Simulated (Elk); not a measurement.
## Magnetic state of TiClO from several starts

A self-consistent run ends on one state, which hangs on the start. Several orders of TiClO are started in Elk and their energies compared.

Method: PBE with U = 3.00 eV on Ti d; all-electron APW+lo, Dirac cores, scalar-relativistic bands, in Elk 11.2.3 (patched build).

The database entry behind the starting cell differs from later determinations by our own check (old inner coordinates), so it need not match the best structure at ambient conditions.

## Step 1: Starting point

The structure is orthorhombic, space group Pmmn (No. 59). The conventional cell has a = 3.380 Å, b = 3.790 Å, c = 8.030 Å, α = 90.00°, β = 90.00°, γ = 90.00°. Nearest to Ti lie 4 O at 1.95 to 2.26 Å and 2 Cl at 2.32 Å. Cl has 2 Ti at 2.32 Å nearest. Nearest to O lie 4 Ti at 1.95 to 2.26 Å. Farther neighbours and most contacts between anions are not listed.

Coordinates:

```cif
data_structure
_symmetry_space_group_name_H-M 'P 1'
_symmetry_Int_Tables_number 1
_cell_length_a 3.3800
_cell_length_b 3.7900
_cell_length_c 8.0300
_cell_angle_alpha 90.000
_cell_angle_beta 90.000
_cell_angle_gamma 90.000
_cell_volume 102.87
loop_
_atom_site_label
_atom_site_type_symbol
_atom_site_fract_x
_atom_site_fract_y
_atom_site_fract_z
_atom_site_occupancy
Ti1 Ti 0.00000 0.50000 0.12200 1
Ti2 Ti 0.50000 0.00000 0.87800 1
Cl3 Cl 0.50000 0.50000 0.32000 1
Cl4 Cl 0.00000 0.00000 0.68000 1
O5 O 0.50000 0.50000 0.93500 1
O6 O 0.00000 0.00000 0.06500 1
```

## Step 2: Order 1, typed as ferro ++

Parallel moments need no larger cell; this start tests for a ferromagnetic state only. A Hubbard U of customary size acts on the open shell; it was not fitted to this crystal.

The last three numbers of an atom's line are a seed field in its sphere. It points against the wanted moment and shrinks by the factor reducebf each loop.

Input file elk.in:

```
tasks
  0

xctype
  20

rgkmax
  7.0

nempty
  8

swidth
  0.003675

reducebf
  0.6

epsengy
  1e-05

maxscl
  100

lmaxi
  3

spinpol
  .true.

sppath
  './'

avec
  6.38727430124 0.00000000000 0.00000000000
  0.00000000000 7.16206201233 0.00000000000
  0.00000000000 0.00000000000 15.17450078074

atoms
  3
  'Ti.in'
  2
  0.0000000000 0.5000000000 0.1220000000   0.000000 0.000000 -0.100000
  0.5000000000 0.0000000000 0.8780000000   0.000000 0.000000 -0.100000
  'Cl.in'
  2
  0.5000000000 0.5000000000 0.3200000000   0.000000 0.000000 0.000000
  0.0000000000 0.0000000000 0.6800000000   0.000000 0.000000 0.000000
  'O.in'
  2
  0.5000000000 0.5000000000 0.9350000000   0.000000 0.000000 0.000000
  0.0000000000 0.0000000000 0.0650000000   0.000000 0.000000 0.000000

ngridk
  8 6 4

dft+u
  1 1
  1 2 0.110248 0.000000
```

Run with:

```sh
OMP_NUM_THREADS=4 elk
```

Numbers of over 12 decimals in the logs are rounded to 6 here.

What it wrote:

```text
Warning(init1): few empty states an atom for a second variation :    8.000000000
 they are its basis, with spin, DFT+U, afieldc (12 by default), in Hartree-Fock and RDMFT; 30 and more for pressures
Warning(gndstate): forces or DFT+U at lmaxo under 8 : 6
  [figures from our tests cut]: type lmaxo 8 and lmaxapw 10

--- INFO.OUT ---
┌─────────────────────────┐
│ Elk code version 11.2.3 │
└─────────────────────────┘

All units are atomic (Hartree, Bohr, etc.)

┌─────────────────────────────────────────────────┐
│ Ground-state run starting from atomic densities │
└─────────────────────────────────────────────────┘

Lattice vectors :
   6.387274301       0.000000000       0.000000000
   0.000000000       7.162062012       0.000000000
   0.000000000       0.000000000       15.17450078

Reciprocal lattice vectors :
  0.9837036913       0.000000000       0.000000000
   0.000000000      0.8772871970       0.000000000
   0.000000000       0.000000000      0.4140620768

Unit cell volume      :    694.1735418
Brillouin zone volume :   0.3573317024

Muffin-tin inner radius fraction :   0.1000000000E-01

Nuclei treated as point charges

Species : 1 (Ti)
 parameters loaded from : Ti.in
 name : titanium
 nuclear charge    :   -22.00000000
 electronic charge :    22.00000000
 atomic mass :    87256.20317
 muffin-tin radius :    2.076576050
 number of radial points in muffin-tin :    993
 inner part over the whole radius :   0.9949150235E-02
 number on inner part of muffin-tin    :    696
 approximate nuclear radius :   0.6805665174E-04
 number of mesh points to nuclear radius :    328
 atomic positions (lattice), magnetic fields (Cartesian) :
  1 :   0.25000000  0.25000000  0.12200000    0.00000000  0.00000000 -0.10000000
  2 :  -0.25000000 -0.25000000 -0.12200000    0.00000000  0.00000000 -0.10000000

Species : 2 (Cl)
 parameters loaded from : Cl.in
 name : chlorine
 nuclear charge    :   -17.00000000
 electronic charge :    17.00000000
 atomic mass :    64626.86550
 muffin-tin radius :    2.200000000
 number of radial points in muffin-tin :    793
 inner part over the whole radius :   0.9992010025E-02
 number on inner part of muffin-tin    :    555
 approximate nuclear radius :   0.6305718926E-04
 number of mesh points to nuclear radius :    253
 atomic positions (lattice), magnetic fields (Cartesian) :
  1 :  -0.25000000  0.25000000  0.32000000    0.00000000  0.00000000  0.00000000
  2 :   0.25000000 -0.25000000 -0.32000000    0.00000000  0.00000000  0.00000000

Species : 3 (O)
 parameters loaded from : O.in
 name : oxygen
 nuclear charge    :   -8.000000000
 electronic charge :    8.000000000
 atomic mass :    29165.12205
 muffin-tin radius :    1.557432038
 number of radial points in muffin-tin :    593
 inner part over the whole radius :   0.9917619975E-02
 number on inner part of muffin-tin    :    406
 approximate nuclear radius :   0.5115538663E-04
 number of mesh points to nuclear radius :    175
 atomic positions (lattice), magnetic fields (Cartesian) :
  1 :  -0.25000000  0.25000000 -0.06500000    0.00000000  0.00000000  0.00000000
  2 :   0.25000000 -0.25000000  0.06500000    0.00000000  0.00000000  0.00000000

Total number of atoms per unit cell :    6
Total muffin-tin volume :    195.8698712
 ratio of muffin-tin to unit cell volume :   0.2821626861

Spin treatment :
 spin-polarised
 global magnetic field (Cartesian) :    0.000000000       0.000000000       0.000000000
 collinear magnetisation in z-direction

Number of Bravais lattice symmetries :    8
Number of crystal symmetries         :    8
Crystal has inversion symmetry
Real symmetric eigensolver will be used

k-point grid :      8     6     4
k-point offset :    0.000000000       0.000000000       0.000000000
k-point set is reduced with full crystal symmetry group
Total number of k-points :       60

Muffin-tin radius times maximum |G+k| :    7.000000000
 using average radius
Maximum |G+k| for APW functions       :    3.599583628
Maximum (1/2)|G+k|²                   :    6.478501148
Maximum |G| for potential and density :    12.00000000
Constant for pseudocharge density :    7
 order of it for each species :   14  14  14
 order of it for pair densities of each species (exact exchange by exxq0 0: 14) :   11  13   5
Radial integration step length :    1

G-vector grid sizes :     25    28    60
Number of G-vectors :    20271

Maximum angular momentum used for
 APW functions            :    8
 outer part of muffin-tin :    6
 inner part of muffin-tin :    3

Total nuclear charge    :   -94.00000000
Total core charge       :    44.00000000
Total valence charge    :    50.00000000
Total excess charge     :    0.000000000
Total electronic charge :    94.00000000

Effective Wigner radius, rₛ :    1.208047093

Number of empty states         :     48
Total number of valence states :    148
Total number of core states    :     44

Third-order local-orbitals added for an l without core states : T
Total number of local-orbitals :     62

Exchange-correlation functional :     20     0     0
 Perdew-Burke-Ernzerhof, Phys. Rev. Lett. 77, 3865 (1996)
 gradient requirement :    1
 generalised gradient approximation (GGA)

DFT+U calculation
 fully localised limit (FLL)
 see Phys. Rev. B 52, R5467 (1995)
 species : 1 (Ti), l = 2, U =   0.11024800, J =   0.00000000

Smearing type :    3
 Fermi-Dirac
Smearing width :   0.3675000000E-02
Effective electronic temperature (K) :    1160.473216

Mixing type :    3
 Broyden mixing, J. Phys. A: Math. Gen. 17, L317 (1984)

Kohn-Sham potential initialised from atomic data

┌──────────────────────────────┐
│ Self-consistent loop started │
└──────────────────────────────┘

┌─────────────────┐
│ Loop number : 1 │
└─────────────────┘

Energies :
 Fermi                       :     0.96126300074570E-01
 sum of occupied eigenvalues :     -1610.5835593237
 electron kinetic            :      2801.7266559002
 core electron kinetic       :      2593.1528135601
 Coulomb                     :     -5426.3644266396
 Coulomb potential           :     -4196.6284110131
 nuclear-nuclear             :     -362.28378576291
 electron-nuclear            :     -5941.7864980260
 Hartree                     :      877.70585714935
 Madelung                    :     -3328.0502211331
 xc potential                :     -215.61915485722
 xc effective B-field        :    -0.37166125949931E-01
 external B-field            :      0.000000
 exchange                    :     -154.47686035961
 correlation                 :     -3.788448
 DFT+U                       :     0.28757131828119E-01
 electron entropic           :    -0.38867918319661E-02
 total energy                :     -2782.8782086724
 (external B-field energy excluded from total)

[...]
Coulomb                     :     -5426.1363208979
 Coulomb potential           :     -4198.3458677169
 nuclear-nuclear             :     -362.28378576291
 electron-nuclear            :     -5939.5953668487
 Hartree                     :      875.74283171368
 Madelung                    :     -3326.9633870395
 xc potential                :     -217.03542247066
 xc effective B-field        :    -0.39209317571235E-01
 external B-field            :      0.000000
 exchange                    :     -154.44858136774
 correlation                 :     -3.786332
 DFT+U                       :     0.28229075867078E-01
 electron entropic           :    -0.30937879773702E-02
 total energy                :     -2779.2953576026
 (external B-field energy excluded from total)

Density of states at Fermi energy :    65.72544048
 (states/Hartree/unit cell)

Estimated indirect band gap :   0.8709507705E-03
 from k-point 33 to k-point 53
Estimated direct band gap   :   0.8662424815E-02
 at k-point 48

Charges :
 core                        :    44.00000000
 valence                     :    50.00000000
 interstitial                :    8.711039663
 muffin-tins (core leakage)
  species : 1 (Ti)
   atom 1                    :    19.26228848     ( -0.1890062826E-06)
   atom 2                    :    19.26228848     ( -0.1890062826E-06)
  species : 2 (Cl)
   atom 1                    :    15.74178967     (  0.1504226271E-04)
   atom 2                    :    15.74178967     (  0.1504226271E-04)
  species : 3 (O)
   atom 1                    :    7.640402025     ( -0.8629827608E-07)
   atom 2                    :    7.640402025     ( -0.8629827608E-07)
 total in muffin-tins        :    85.28896034
 total calculated charge     :    93.99979264
 total charge                :    94.00000000
 error                       :   0.2073599373E-03

Moments :
 interstitial                :   0.4871267014
 muffin-tins
  species : 1 (Ti)
   atom 1                    :   0.7499451797
   atom 2                    :   0.7499451797
  species : 2 (Cl)
   atom 1                    :   0.2902397101E-02
   atom 2                    :   0.2902397101E-02
  species : 3 (O)
   atom 1                    :   0.2792752452E-02
   atom 2                    :   0.2792752452E-02
 total in muffin-tins        :    1.511280659
 total moment                :    1.998407360

RMS change in Kohn-Sham potential (target) :    4.476518403     (  0.1000000000E-05)
Absolute change in total energy (target)   :    3.582851070     (  0.1000000000E-04)

[... loops 3 to 20 left out ...]

┌──────────────────┐
│ Loop number : 21 │
└──────────────────┘

Energies :
 Fermi                       :     0.200728
 sum of occupied eigenvalues :     -1599.1004100225
 electron kinetic            :      2802.6510875838
 core electron kinetic       :      2592.3923206827
 Coulomb                     :     -5426.0750321970
 Coulomb potential           :     -4197.2833304918
 nuclear-nuclear             :     -362.28378576291
 electron-nuclear            :     -5940.4340280330
 Hartree                     :      876.64278159897
 Madelung                    :     -3327.4333669511
 xc potential                :     -204.39607358092
 xc effective B-field        :    -0.72093454858242E-01
 external B-field            :      0.000000
 exchange                    :     -154.22425169957
 correlation                 :     -3.791895
 DFT+U                       :     0.76402506190700E-01
 electron entropic           :    -0.51496631457699E-04
 total energy                :     -2781.3637403436
 (external B-field energy excluded from total)

Density of states at Fermi energy :   0.5359707839
 (states/Hartree/unit cell)

Estimated indirect band gap :   0.3914970023E-01
 from k-point 30 to k-point 41
Estimated direct band gap   :   0.4824748237E-01
 at k-point 43

Charges :
 core                        :    44.00000000
 valence                     :    50.00000000
 interstitial                :    9.008918388
 muffin-tins (core leakage)
  species : 1 (Ti)
   atom 1                    :    19.64780079     ( -0.1895823925E-06)
   atom 2                    :    19.64780079     ( -0.1895823925E-06)
  species : 2 (Cl)
   atom 1                    :    15.76861621     (  0.1530723086E-04)
   atom 2                    :    15.76861621     (  0.1530723086E-04)
  species : 3 (O)
   atom 1                    :    7.079123803     ( -0.8040110311E-07)
   atom 2                    :    7.079123803     ( -0.8040110311E-07)
 total in muffin-tins        :    84.99108161
 total calculated charge     :    93.99989257
 total charge                :    94.00000000
 error                       :   0.1074277250E-03

Moments :
 interstitial                :   0.3596353592
 muffin-tins
  species : 1 (Ti)
   atom 1                    :   0.8195872117
   atom 2                    :   0.8195872117
  species : 2 (Cl)
   atom 1                    :   0.1423383710E-01
   atom 2                    :   0.1423383710E-01
  species : 3 (O)
   atom 1                    :  -0.1359989859E-01
   atom 2                    :  -0.1359989859E-01
 total in muffin-tins        :    1.640442300
 total moment                :    2.000077660

RMS change in Kohn-Sham potential (target) :   0.5317690602E-06 (  0.1000000000E-05)
Absolute change in total energy (target)   :   0.8207292467E-05 (  0.1000000000E-04)

Convergence targets achieved

┌──────────────────┐
│ Loop number : 22 │
└──────────────────┘

Energies :
 Fermi                       :     0.200728
 sum of occupied eigenvalues :     -1599.1004172902
 electron kinetic            :      2802.6510877545
 core electron kinetic       :      2592.3923232594
 Coulomb                     :     -5426.0750350641
 Coulomb potential           :     -4197.2833360385
 nuclear-nuclear             :     -362.28378576291
 electron-nuclear            :     -5940.4340282039
 Hartree                     :      876.64277890276
 Madelung                    :     -3327.4333670449
 xc potential                :     -204.39607556267
 xc effective B-field        :    -0.72093419342254E-01
 external B-field            :      0.000000
 exchange                    :     -154.22425191792
 correlation                 :     -3.791895
 DFT+U                       :     0.76402474514523E-01
 electron entropic           :    -0.51491747018448E-04
 total energy                :     -2781.3637432714
 (external B-field energy excluded from total)

Density of states at Fermi energy :   0.5359089519
 (states/Hartree/unit cell)

Estimated indirect band gap :   0.3915077222E-01
 from k-point 30 to k-point 41
Estimated direct band gap   :   0.4824802002E-01
 at k-point 43

Charges :
 core                        :    44.00000000
 valence                     :    50.00000000
 interstitial                :    9.008918433
 muffin-tins (core leakage)
  species : 1 (Ti)
   atom 1                    :    19.64780053     ( -0.1895826340E-06)
   atom 2                    :    19.64780053     ( -0.1895826340E-06)
  species : 2 (Cl)
   atom 1                    :    15.76861592     (  0.1530722694E-04)
   atom 2                    :    15.76861592     (  0.1530722694E-04)
  species : 3 (O)
   atom 1                    :    7.079124338     ( -0.8040120791E-07)
   atom 2                    :    7.079124338     ( -0.8040120791E-07)
 total in muffin-tins        :    84.99108157
 total calculated charge     :    93.99989257
 total charge                :    94.00000000
 error                       :   0.1074286442E-03

Moments :
 interstitial                :   0.3596357615
 muffin-tins
  species : 1 (Ti)
   atom 1                    :   0.8195867159
   atom 2                    :   0.8195867159
  species : 2 (Cl)
   atom 1                    :   0.1423409123E-01
   atom 2                    :   0.1423409123E-01
  species : 3 (O)
   atom 1                    :  -0.1359985834E-01
   atom 2                    :  -0.1359985834E-01
 total in muffin-tins        :    1.640441898
 total moment                :    2.000077659

┌──────────────────────────────┐
│ Self-consistent loop stopped │
└──────────────────────────────┘

Warning : forces or DFT+U at lmaxo under 8 : 6

Wrote STATE.OUT
```

It took 8.1 min on 4 threads of Arm Neoverse V1, shared host; peak memory 0.51 GiB; 32 min of CPU time.

Spin moment in the muffin-tin sphere by atom:

| atom | spin moment in the muffin-tin sphere (μB) |
| --- | --- |
| Ti1 | 0.820 |
| Ti2 | 0.820 |
| Cl3 | 0.014 |
| Cl4 | 0.014 |
| O5 | -0.014 |
| O6 | -0.014 |

Numbers from this step:

```
density of states at the Fermi level : 0.01969 states/eV/cell
moment between the spheres           : 0.3596 μB
magnetization                        : 2.000 μB
final state                          : ferromagnetic
```

After 22 cycles the largest moment stands at 0.820 μB.

(Part 1 of 2 ends here.)

[Logs and program files are shortened in this print: banners, set-up blocks, solver, clock and traceback lines can be left out without a mark of their own.]

[Logs are printed without paths, hosts, clocks, repeated set-up lines and the standing remarks that a program may print on its own settings, such as how far it seeks lower states.]

[Hosts, paths, dates, database ids (printed as entryN), source tags and the programs' standing remarks are cut or masked in the printed files.]

[Where a cell is said to come from a database of computed structures, the database is the Materials Project.]
